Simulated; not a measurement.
## SnCl4 (model structure) sheet: optical absorption

Aim: how much light one layer of SnCl4 (model structure) absorbs, and at which energies. The structure is a model built here, which may or may not match a known phase.

Program: an electronic-structure code. Level of theory: DFT, PBE, plane-wave PAW, default files, scalar-relativistic, independent-particle optical response without local fields. Results are calculated unless marked as measured.

## (1) The structure

The cell holds 5 atoms: 1 Sn and 4 Cl. Cell: a = 5.838 Å, b = 8.256 Å, c = 34.636 Å, α = 90.0°, β = 90.0°, γ = 45.0°. All F replaced by Cl in a single layer of SnF4. Vacuum lies along c. The height across the vacuum is the one that the program set for its solve, not the one typed.

Coordinates:

```cif
data_structure
_symmetry_space_group_name_H-M 'P 1'
_symmetry_Int_Tables_number 1
_cell_length_a 5.8377
_cell_length_b 8.2558
_cell_length_c 34.6361
_cell_angle_alpha 90.000
_cell_angle_beta 90.000
_cell_angle_gamma 45.000
_cell_volume 1180.37
loop_
_atom_site_label
_atom_site_type_symbol
_atom_site_fract_x
_atom_site_fract_y
_atom_site_fract_z
_atom_site_occupancy
Sn1 Sn 0.00000 0.00000 0.28523 1
Cl2 Cl 0.50000 0.50000 0.28523 1
Cl3 Cl 0.50000 0.00000 0.28523 1
Cl4 Cl 0.00000 0.00000 0.36345 1
Cl5 Cl 0.00000 0.00000 0.20702 1
```

## (2) Relaxation

Spectra hang on bond lengths, so the cell is first brought to its minimum.

This step: DFT, PBE, plane-wave PAW, default files, scalar-relativistic, relaxation.

File input.yaml:

```yaml
crystal:
  lattice:
    - [5.83773842, 0.0, 0.0]
    - [5.83773842, 5.83773842, 0.0]
    - [0.0, 0.0, 19.75882]
  atoms:
    - { symbol: Sn, position: [0.0, 0.0, 0.5] }
    - { symbol: Cl, position: [0.5, 0.5, 0.5] }
    - { symbol: Cl, position: [0.5, 0.0, 0.5] }
    - { symbol: Cl, position: [0.0, 0.0, 0.637104] }
    - { symbol: Cl, position: [0.0, 0.0, 0.362896] }
  periodic: [true, true, false]
kpoints:
  mp_grid: { grid: [7, 7, 1] }
scf:
  occupations: { method: fermi_dirac, width: 0.05 }
hamiltonian:
  xc: pbe
  pseudopotentials: { kind: paw }
output:
  forces: true
  stress: true
relax:
  f_tol: 0.02
  max_steps: 50
  cell: {}
```

On the command line:

```bash
dft run input.yaml --threads 4 --pin off --max-ram 8192MiB --backend cpu --events-out ev --progress --plain --runs-dir out
```

Numbers of over 12 decimals in the logs are rounded to 6 here.

Output:

```text
Warning: crystal.periodic: the lattice vector that does not repeat stood 0.000° off the slab's normal, 19.759 Å along it as the deck builds it. The run solves the slab on a vector along the normal, 34.636 Å long, with every atom where it was (on the deck's vector they left 14.34 Å outside them, and the widest stretch free of ions among them is 2.71 Å). A fractional position that the run reports is one of the run's ce [...]
crystal.periodic: the lattice vector that does not repeat stood 0.000° off the slab's normal, 19.759 Å along it as the deck builds it. The run solves the slab on a vector along the normal, 34.636 Å long, with every atom where it was (on the deck's vector they left 14.34 Å outside them, and the widest stretch free of ions among them is 2.71 Å). A fractional position that the run reports is one of the run's cell, which [...]
Engine: dft, x86_64-unknown-linux-gnu
Pseudopotentials: kind: paw
Pseudopotential: Sn, paw, valence charge 14, recommended cutoff 420 eV (normal), Sn.paw
Pseudopotential: Cl, paw, valence charge 7, recommended cutoff 420 eV (normal), Cl.paw
Functional definition: PBE
  parameter kappa = 0.804
  parameter beta = 0.066725
  exchange = pbe_x(kappa = kappa, mu = beta*pi^2/3)
  correlation = pbe_c(beta = beta)
Crystal: 5 atoms, lattice volume = 1180.369 Å³
Basis set: ecut = 420 eV, 23055 PW (Γ), exchange–correlation on 80×120×480 points (8 copies of the dense FFT grid, shifted against one another)
Bands: 26, of which v1, the nominal top of the filled ones, is band 21 counted from 1 (20 counted from 0)
Symmetry: 16 space group operations
Space group: P4/mmm (ITA 123), of the structure as read, at distance tolerance 1.1e-4 Å
k-points: 10 of 49
Non-local potential: Sn, projectors of the file, l = 0: 2, l = 1: 2, l = 2: 2, l = 3: 2
Non-local potential: Cl, projectors of the file, l = 0: 2, l = 1: 2, l = 2: 2
PAW form: soft (Blöchl's): semilocal exchange-correlation on the pseudo side does not see the compensation charge
PAW one-centre angular grid: Sn, 590 points (default); XC on 64 Gauss nodes
PAW one-centre angular grid: Cl, 110 points (default); XC on 64 Gauss nodes
Initial density: superposition of atomic densities (neutral atoms: chi_scale 0, normalization atom), corrected by the library's trained network
Initial wavefunctions: pseudopotential atomic-orbital guess
Functional: x = pbe(κ = 0.804, μ = 0.219515), c = pbe(β = 0.066725)
SCF iter   1: F=—  HF=-10344.043038 eV  |F-HF|=—  |Δ(HF+E_count)|=         —  Δρ=1.50e-3  dr2=7.47e-2  ethr=1.77e-3  ⟨swp⟩=9.8  Hψ=1578  notcnv=0
preconditioner: auto → LDOS  [metal: Δε(μ)=0.066 eV  Ē_g=8.841 eV  σ=0.050 eV  W_gap=0.29  n_scr=80 (ndim 8)  ℏωp=6.1 eV  f_vac=0.812  D(μ)=4.51/eV (n_scr^D=8)  β→1.0]
SCF iter   2: F=—  HF=-10344.041220 eV  |F-HF|=—  |Δ(HF+E_count)|=   1.82e-3  Δρ=1.14e-3  dr2=1.18e-2  ethr=1.78e-4  ⟨swp⟩=4.6  Hψ=519  notcnv=0
SCF iter   3: F=—  HF=-10344.038932 eV  |F-HF|=—  |Δ(HF+E_count)|=   2.29e-3  Δρ=3.88e-4  dr2=6.14e-3  ethr=2.80e-5  ⟨swp⟩=3.2  Hψ=509  notcnv=0
SCF iter   4: F=—  HF=-10344.038388 eV  |F-HF|=—  |Δ(HF+E_count)|=   5.44e-4  Δρ=1.85e-4  dr2=1.24e-3  ethr=1.46e-5  ⟨swp⟩=1.1  Hψ=261  notcnv=0
SCF iter   5: F=—  HF=-10344.038364 eV  |F-HF|=—  |Δ(HF+E_count)|=   2.37e-5  Δρ=3.13e-5  dr2=4.03e-5  ethr=2.95e-6  ⟨swp⟩=2.0  Hψ=352  notcnv=0
SCF iter   6: F=—  HF=-10344.038312 eV  |F-HF|=—  |Δ(HF+E_count)|=   5.16e-5  Δρ=6.35e-6  dr2=7.63e-7  ethr=9.59e-8  ⟨swp⟩=2.4  Hψ=387  notcnv=0
SCF iter   7: F=—  HF=-10344.038313 eV  |F-HF|=—  |Δ(HF+E_count)|=   4.98e-7  Δρ=5.82e-6  dr2=5.84e-7  ethr=2.38e-10  ⟨swp⟩=7.0  Hψ=1324  notcnv=0
SCF iter   8: F=-10344.038313 eV  HF=-10344.038313 eV  |F-HF|=4.05e-8  |Δ(HF+E_count)|=   9.18e-8  Δρ=1.13e-6  dr2=3.28e-8  ethr=2.38e-10  ⟨swp⟩=4.0  Hψ=1093  notcnv=0
SCF 1 converged in 8 iterations: F = -10344.038313 eV  dr2 = 3.28e-8
  greatest PAW one-centre occupation: 0.993 electrons in one spin orbital (limit 2), on the Sn atom at site 0 (counted from 0), in its partial waves of l = 2
relax step   1: F+E_penalty+E_count = -10344.03831283 eV  Δ(F+E_penalty+E_count) = +0.000e0 eV  max|allowed force component| = 1.874e0 eV/Å  Δτ_max = 0.0000 Å  P = -2.765 N/m  Ω = 1180.369 Å³  fix = [c, alpha, beta]  reactions: c +0.000 N/m  (8 SCF iters, dr2 threshold 1.00e-7 eV, accepted)
Crystal: 5 atoms, lattice volume = 1151.434 Å³
Basis set: ecut = 420 eV, 22583 PW (Γ), exchange–correlation on 80×120×480 points (8 copies of the dense FFT grid, shifted against one another)
Initial density: handed on by an earlier stage of this run
Initial wavefunctions: those handed on with the density
iter 1 solved again at ethr=1.02e-3 eV; its pass at ethr=3.10e-3 eV (dr2=4.28e-1 eV) is discarded
SCF iter   1: F=—  HF=-10344.988885 eV  |F-HF|=—  |Δ(HF+E_count)|=         —  Δρ=5.80e-3  dr2=4.35e-1  ethr=1.02e-3  ⟨swp⟩=1.0  Hψ=1497  notcnv=0
preconditioner: auto → Resta (q_TF=auto, 1.571 Å⁻¹)  ε∞=1.4  [insulator: Δε(μ)=0.460 eV  Ē_g=9.286 eV  σ=0.050 eV  W_gap=0.96  n_scr=80 (ndim 8)  ℏωp=6.2 eV  f_vac=0.817  D(μ)=0.13/eV (n_scr^D=0)  ε∞_Penn≈1.4  vacuum switching on, ρ_ref=6.3e-3 e/Å³]
SCF iter   2: F=—  HF=-10344.969344 eV  |F-HF|=—  |Δ(HF+E_count)|=   1.95e-2  Δρ=4.40e-3  dr2=6.15e-1  ethr=1.02e-3  ⟨swp⟩=3.1  Hψ=467  notcnv=0
preconditioner: auto → LDOS  [metal: Δε(μ)=0.030 eV  Ē_g=9.285 eV  σ=0.050 eV  W_gap=0.15  n_scr=80 (ndim 8)  ℏωp=6.2 eV  f_vac=0.817  D(μ)=3.74/eV (n_scr^D=8)  β→1.0]
SCF iter   3: F=—  HF=-10344.894447 eV  |F-HF|=—  |Δ(HF+E_count)|=   7.49e-2  Δρ=1.09e-3  dr2=1.15e-2  ethr=1.02e-3  ⟨swp⟩=2.0  Hψ=403  notcnv=0  defer=1
SCF iter   4: F=—  HF=-10344.892073 eV  |F-HF|=—  |Δ(HF+E_count)|=   2.37e-3  Δρ=4.56e-4  dr2=1.96e-3  ethr=2.74e-5  ⟨swp⟩=2.9  Hψ=467  notcnv=0  defer=1
SCF iter   5: F=—  HF=-10344.891885 eV  |F-HF|=—  |Δ(HF+E_count)|=   1.88e-4  Δρ=1.60e-4  dr2=1.61e-4  ethr=4.66e-6  ⟨swp⟩=2.1  Hψ=367  notcnv=0  defer=1
SCF iter   6: F=—  HF=-10344.891839 eV  |F-HF|=—  |Δ(HF+E_count)|=   4.60e-5  Δρ=4.07e-5  dr2=2.66e-5  ethr=3.84e-7  ⟨swp⟩=2.1  Hψ=403  notcnv=0  defer=1
SCF iter   7: F=—  HF=-10344.891840 eV  |F-HF|=—  |Δ(HF+E_count)|=   5.61e-7  Δρ=1.11e-5  dr2=3.04e-6  ethr=6.34e-8  ⟨swp⟩=2.4  Hψ=415  notcnv=0  defer=1
SCF iter   8: F=-10344.891840 eV  HF=-10344.891840 eV  |F-HF|=2.82e-8  |Δ(HF+E_count)|=   1.23e-7  Δρ=1.10e-6  dr2=2.13e-8  ethr=1.19e-9  ⟨swp⟩=5.8  Hψ=1100  notcnv=0
SCF 2 converged in 8 iterations: F = -10344.891840 eV  dr2 = 2.13e-8
[...]
SCF iter   3: F=—  HF=-10345.392014 eV  |F-HF|=—  |Δ(HF+E_count)|=   2.97e-2  Δρ=1.33e-3  dr2=8.02e-3  ethr=3.13e-4  ⟨swp⟩=3.2  Hψ=524  notcnv=0  defer=1
SCF iter   4: F=—  HF=-10345.392179 eV  |F-HF|=—  |Δ(HF+E_count)|=   1.65e-4  Δρ=4.78e-4  dr2=1.12e-3  ethr=1.91e-5  ⟨swp⟩=2.2  Hψ=400  notcnv=0  defer=1
SCF iter   5: F=—  HF=-10345.392226 eV  |F-HF|=—  |Δ(HF+E_count)|=   4.64e-5  Δρ=9.43e-5  dr2=9.11e-5  ethr=2.67e-6  ⟨swp⟩=2.6  Hψ=487  notcnv=0  defer=1
SCF iter   6: F=—  HF=-10345.392150 eV  |F-HF|=—  |Δ(HF+E_count)|=   7.58e-5  Δρ=1.81e-5  dr2=2.21e-6  ethr=2.17e-7  ⟨swp⟩=2.3  Hψ=409  notcnv=0  defer=1
SCF iter   7: F=-10345.392150 eV  HF=-10345.392150 eV  |F-HF|=8.93e-8  |Δ(HF+E_count)|=   5.32e-7  Δρ=5.85e-6  dr2=2.66e-7  ethr=1.19e-9  ⟨swp⟩=6.0  Hψ=1165  notcnv=0
SCF 3 converged in 7 iterations: F = -10345.392150 eV  dr2 = 2.66e-7
relax step   3: F+E_penalty+E_count = -10345.39215025 eV  Δ(F+E_penalty+E_count) = -5.003e-1 eV  max|allowed force component| = 1.584e-1 eV/Å  Δτ_max = 0.1979 Å  P = -2.675 N/m  Ω = 1132.427 Å³  energy of the carried Pulay correction = +3.866e-4 eV  fix = [c, alpha, beta]  reactions: c +0.000 N/m  (7 SCF iters, dr2 threshold 5.00e-7 eV, accepted)
[...]
relax step   4: F+E_penalty+E_count = -10345.83532459 eV  Δ(F+E_penalty+E_count) = -4.432e-1 eV  max|allowed force component| = 3.785e-1 eV/Å  Δτ_max = 0.0298 Å  P = -1.691 N/m  Ω = 1022.527 Å³  energy of the carried Pulay correction = +1.337e-3 eV  fix = [c, alpha, beta]  reactions: c +0.000 N/m  (6 SCF iters, dr2 threshold 5.00e-7 eV, accepted)
[...]
relax step   5: F+E_penalty+E_count = -10345.99857345 eV  Δ(F+E_penalty+E_count) = -1.632e-1 eV  max|allowed force component| = 3.158e-1 eV/Å  Δτ_max = 0.0713 Å  P = +0.242 N/m  Ω = 917.891 Å³  energy of the carried Pulay correction = +2.334e-3 eV  fix = [c, alpha, beta]  reactions: c +0.000 N/m  (7 SCF iters, dr2 threshold 5.00e-7 eV, accepted)
[...]
relax step   6: F+E_penalty+E_count = -10346.00975785 eV  Δ(F+E_penalty+E_count) = -1.118e-2 eV  max|allowed force component| = 2.651e-2 eV/Å  Δτ_max = 0.0261 Å  P = +0.115 N/m  Ω = 924.694 Å³  energy of the carried Pulay correction = +2.266e-3 eV  fix = [c, alpha, beta]  reactions: c +0.000 N/m  (5 SCF iters, dr2 threshold 5.00e-7 eV, accepted)
[...]
relax step   7: F+E_penalty+E_count = -10346.01019957 eV  Δ(F+E_penalty+E_count) = -4.417e-4 eV  max|allowed force component| = 8.482e-3 eV/Å  Δτ_max = 0.0025 Å  P = -0.036 N/m  Ω = 930.575 Å³  energy of the carried Pulay correction = +2.208e-3 eV  fix = [c, alpha, beta]  reactions: c +0.000 N/m  (5 SCF iters, dr2 threshold 4.39e-8 eV, accepted)
Basis set: ecut = 420 eV, 18275 PW (Γ), exchange–correlation on 72×100×480 points (8 copies of the dense FFT grid, shifted against one another)
Initial wavefunctions: pseudopotential atomic-orbital guess (no wavefunctions were taken with the density)
iter 1 solved again at ethr=1.26e-6 eV; its pass at ethr=3.10e-3 eV (dr2=5.30e-4 eV) is discarded
SCF iter   1: F=—  HF=-10346.007508 eV  |F-HF|=—  |Δ(HF+E_count)|=         —  Δρ=4.13e-5  dr2=1.97e-6  ethr=1.26e-6  ⟨swp⟩=4.5  Hψ=2787  notcnv=0
eigensolver tolerance schedule: the retry pair's looser diagonalisation over-reported the residual by 268.64 of it (diagonalisation noise at 0.12 of the residual, at the tolerance the schedule requests for it); recorded, not acted on — ethr = c·dr2/N_el stays at c = 1.0e-1
preconditioner: auto → Resta (q_TF=auto, 1.628 Å⁻¹)  ε∞=1.4  [insulator: Δε(μ)=1.290 eV  Ē_g=10.709 eV  σ=0.050 eV  W_gap=1.00  n_scr=60 (ndim 8)  ℏωp=6.9 eV  f_vac=0.812  D(μ)=0.00/eV (n_scr^D=0)  ε∞_Penn≈1.4  vacuum switching on, ρ_ref=8.3e-3 e/Å³]
SCF iter   2: F=—  HF=-10346.007549 eV  |F-HF|=—  |Δ(HF+E_count)|=   4.13e-5  Δρ=2.06e-5  dr2=4.89e-7  ethr=4.68e-9  ⟨swp⟩=3.2  Hψ=599  notcnv=0
SCF iter   3: F=—  HF=-10346.007552 eV  |F-HF|=—  |Δ(HF+E_count)|=   2.26e-6  Δρ=3.61e-6  dr2=1.15e-7  ethr=1.16e-9  ⟨swp⟩=2.2  Hψ=483  notcnv=0
SCF iter   4: F=—  HF=-10346.007552 eV  |F-HF|=—  |Δ(HF+E_count)|=   3.07e-8  Δρ=1.48e-6  dr2=3.61e-8  ethr=2.74e-10  ⟨swp⟩=2.9  Hψ=486  notcnv=0
SCF iter   5: F=—  HF=-10346.007552 eV  |F-HF|=—  |Δ(HF+E_count)|=   3.04e-9  Δρ=4.36e-7  dr2=2.42e-9  ethr=8.60e-11  ⟨swp⟩=2.1  Hψ=362  notcnv=0
SCF iter   6: F=—  HF=-10346.007552 eV  |F-HF|=—  |Δ(HF+E_count)|=  2.06e-10  Δρ=1.11e-7  dr2=7.52e-11  ethr=5.75e-12  ⟨swp⟩=3.1  Hψ=545  notcnv=0
SCF iter   7: F=-10346.007552 eV  HF=-10346.007552 eV  |F-HF|=1.46e-11  |Δ(HF+E_count)|=  5.09e-11  Δρ=2.59e-8  dr2=2.79e-12  ethr=1.00e-12  ⟨swp⟩=9.2  Hψ=1676  notcnv=0
SCF 8 converged in 7 iterations: F = -10346.007552 eV  dr2 = 2.79e-12
relax step   8: F+E_penalty+E_count = -10346.00755167 eV  Δ(F+E_penalty+E_count) = +2.648e-3 eV  max|allowed force component| = 6.518e-3 eV/Å  Δτ_max = 0.0000 Å  P = -0.036 N/m  Ω = 930.575 Å³  fix = [c, alpha, beta]  reactions: c +0.000 N/m  stress off target by 3.63e-2 N/m on what of the cell is left free  SCF on the basis re-selected at this cell (its energy is not comparable with the rows above)  (7 SCF iters)
basis re-selected at this cell: Δ(F+E_penalty+E_count) = +2.648e-3 eV, ΔP = -0.000 N/m vs the last step (what re-selecting the basis moved, of the pressure what is left beyond the Pulay correction that the steps carried, after the strain that the cell walked since its last selection, with what the two solves' SCF thresholds leave and, on support functions, any second-order correction that the steps lacked; it is no measure of the basis error at this ecutwfc). The dense FFT grid was sized anew with the basis: this SCF ran on 36×50×240 points, the steps before it on 40×60×240, so part of this shift can come from that change (see relax.cell in the input reference). [rest of the remark cut]
SCF converged after 7 iterations
Free energy (F): -10346.007552 eV
Harris-Foulkes:  -10346.007552 eV  (|F-HF|=1.46e-11)
Internal energy: -10346.007551 eV  (E = F + TS)
E sigma→0 (E₀):  -10346.007551 eV
Entropy (-TS):   -0.000001 eV (-0.000 meV/atom)
Fermi energy:    -7.075099 eV
--- Per-component energies (eV) ---
  E_band       = -685.250454
  E_kinetic    = 827.564866
  E_local      = -44783.341770  (includes V_loc(G=0)·N_el)
  E_nonlocal   = 83.803997
  E_hartree    = 22058.963361
  E_xc         = -806.063392
  E_vxc        = -578.046851  (∫ρ·V_xc dr)
  E_paw        = -6780.122554  (= ΣΔE_a)
  E_vpaw       = -353.157805  (= ΣTr[D̂ρ^β])
  E_aug_tail   = 0.000364  (compensation charges beyond the density's cutoff)
  E_ewald      = 19053.187578
  E_smearing   = -0.000001  (= −TS)
  E_closure    = -0.000000  (closes the sum)
  Σ components = -10346.007552   (vs F -10346.007552, Δ=0.00e0)
--- Forces (eV/Å), atoms counted from 1 ---
  atom   1  Sn     0.00000000     0.00000000     0.00000000
  atom   2  Cl     0.00000000    -0.00000000     0.00000000
  atom   3  Cl     0.00000000    -0.00000000     0.00000000
  atom   4  Cl     0.00000000     0.00000000    -0.00651818
  atom   5  Cl     0.00000000     0.00000000     0.00651818
  max |Σ_I F_I| component: 7.89e-30 eV/Å
--- 2D stress c σ (N/m, compression-positive) ---
       -0.036333       0.000000       0.000000
        0.000000      -0.036333       0.000000
        0.000000       0.000000       0.000000
  P = ½ c Tr σ = -0.0363 N/m
--- Relaxed structure (7 steps of the walk, 7 accepted, 1 SCFs on fresh bases) ---
  F+E_penalty+E_count = -10346.00755167 eV   max|allowed force component| = 6.518e-3 eV/Å   (the final SCF, on the basis selected at the relaxed cell)
  cell:  # Å, volume = 930.5749 Å³
    - [5.183361, 0, 0.0]
    - [5.183361, 5.183361, 0.0]
    - [0.0, 0.0, 34.63605302912]
  atoms:
    - { symbol: Sn, position: [0, 0, 0.285235] }
    - { symbol: Cl, position: [0.500000, 0.5, 0.285235] }
    - { symbol: Cl, position: [0.500000, 0, 0.285235] }
    - { symbol: Cl, position: [0, 0, 0.352479] }
    - { symbol: Cl, position: [0, 0, 0.217991] }
```

Run time: 35 s. Hardware: 4 threads of Intel Xeon Platinum 8488C (Sapphire Rapids), shared host; peak memory 1.6 GiB; 2.1 min of CPU time.

With the open boundary the program solves in a cell lengthened to 34.6 Å along the normal; volumes below are of that cell.

Step by step:

| step | energy less that of the first step (eV) | largest force component (eV/Å) | volume (Å³) |
| --- | --- | --- | --- |
| 1 | 0.0000 | 1.8739 | 1180.37 |
| 2 | -0.8535 | 1.6178 | 1151.43 |
| 3 | -1.3538 | 0.1584 | 1132.43 |
| 4 | -1.7970 | 0.3785 | 1022.53 |
| 5 | -1.9603 | 0.3158 | 917.89 |
| 6 | -1.9714 | 0.0265 | 924.69 |
| 7 | -1.9719 | 0.0085 | 930.57 |
| 8* | -1.9692 | 0.0065 | 930.57 |

Relaxation steps marked * repeat the geometry before them on a plane-wave basis chosen anew for their cell, so energy and pressure can jump there.

Forces are held to the 16 operations that the run works with; a distortion that breaks them can't arise in this run.

| cell as run | before | after | change |
| --- | --- | --- | --- |
| a (Å) | 5.838 | 5.183 | -11.2 % |
| b (Å) | 8.256 | 7.330 | -11.2 % |

The atoms that moved most (Å, along periodic axes as changes of fractional coordinates times the final cell, across vacuum about the mean position):

| atom | dx | dy | dz | length |
| --- | --- | --- | --- | --- |
| Cl4 | 0.000 | 0.000 | -0.380 | 0.380 |
| Cl5 | 0.000 | 0.000 | 0.380 | 0.380 |

Final coordinates:

```cif
data_structure
_symmetry_space_group_name_H-M 'P 1'
_symmetry_Int_Tables_number 1
_cell_length_a 5.1834
_cell_length_b 7.3304
_cell_length_c 34.6361
_cell_angle_alpha 90.000
_cell_angle_beta 90.000
_cell_angle_gamma 45.000
_cell_volume 930.57
loop_
_atom_site_label
_atom_site_type_symbol
_atom_site_fract_x
_atom_site_fract_y
_atom_site_fract_z
_atom_site_occupancy
Sn1 Sn 0.00000 0.00000 0.28523 1
Cl2 Cl 0.50000 0.50000 0.28523 1
Cl3 Cl 0.50000 0.00000 0.28523 1
Cl4 Cl 0.00000 0.00000 0.35248 1
Cl5 Cl 0.00000 0.00000 0.21799 1
```

The relaxation ends with a largest force component of 0.0065 eV/Å.

(Continued in part 2 of 2.)

[Logs are printed without paths, hosts, clocks, repeated set-up lines and the standing remarks that a program may print on its own settings, such as how far it seeks lower states.]

[Hosts, paths, dates, database ids (printed as entryN), source tags and the programs' standing remarks are cut or masked in the printed files.]
